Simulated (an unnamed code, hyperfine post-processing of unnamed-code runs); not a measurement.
# Reading the 23Na spectrum of Na2MgCrF7

Calculated values: DFT, r2SCAN, plane-wave PAW, default files (PAW set soft_2), collinear spin, scalar-relativistic (unnamed code), contact and point-dipole shifts scaled to 340 K with Θ = 0 K (a pure Curie law); spin-only moments, above the ordering temperature.

```
Cr Mg Na F
1.0
    -3.63518    5.20820    3.75390
     3.63518   -5.20820    3.75390
     3.63518    5.20820   -3.75390
Cr Mg Na F
2 2 4 14
Direct
  0.00000 0.50000 0.50000
  0.50000 0.50000 0.00000
  0.50000 0.50000 0.50000
  0.50000 0.00000 0.00000
  0.00000 0.00000 0.50000
  0.00000 0.50000 0.00000
  0.50000 0.00000 0.50000
  0.00000 0.00000 0.00000
  0.40415 0.15415 0.25000
  0.86380 0.27401 0.58978
  0.18423 0.27401 0.91022
  0.59585 0.84585 0.75000
  0.45318 0.37460 0.69139
  0.18321 0.76179 0.80861
  0.18321 0.37460 0.42142
  0.45318 0.76179 0.07858
  0.54682 0.23821 0.92142
  0.81679 0.62540 0.57858
  0.81679 0.23821 0.19139
  0.54682 0.62540 0.30861
  0.13620 0.72599 0.41022
  0.81577 0.72599 0.08978
```

23Na MAS at 7.05 T (79.4 MHz), 62.5 kHz, 340 K; contact and dipolar shift alone, no orbital or quadrupolar part; lines under 1.5 % of the strongest are left out. NMR lines, with heights relative to the strongest:

| position (ppm) | intensity |
| --- | --- |
| -239.8 | 3.1 |
| 103.5 | 3.1 |
| 546.9 | 100 |
| 890.2 | 100 |
| 1333.6 | 3.8 |
| 1676.9 | 3.8 |

Q: Find the isotropic shifts among the lines and assign them to the Na sites.

Sidebands are spaced by 787 ppm (the spinning rate over the resonance of 79.4 MHz). An isotropic line need not be the tallest: it is the area-weighted centre of its own family of sidebands, and the one that stays put when the rate is changed. Isotropic shifts: 890 ppm for atom 5 and the 1 atom equivalent to it (4 Cr through links of 101° (4) and 113° (4)), reduced anisotropy -559 ppm; 547 ppm for atom 7 and the 1 atom equivalent to it (4 Cr through links of 107° (4) and 127° (2)), reduced anisotropy -557 ppm. The families' total areas stand as 1:1; where areas are equal the match rests on the calculation.

Run time: 44 s on 4 threads of Intel Xeon 6975P-C (Granite Rapids), shared host (unnamed code, SCF and fields at the nuclei, r2SCAN, spin-polarised, Na2MgCrF7, 22 atoms, k-mesh 5×5×5, cutoff 500 eV).

[Logs are printed without paths, hosts, clocks, repeated set-up lines and the standing remarks that a program may print on its own settings, such as how far it seeks lower states.]

[Hosts, paths, dates, database ids (printed as entryN), source tags and the programs' standing remarks are cut or masked in the printed files.]
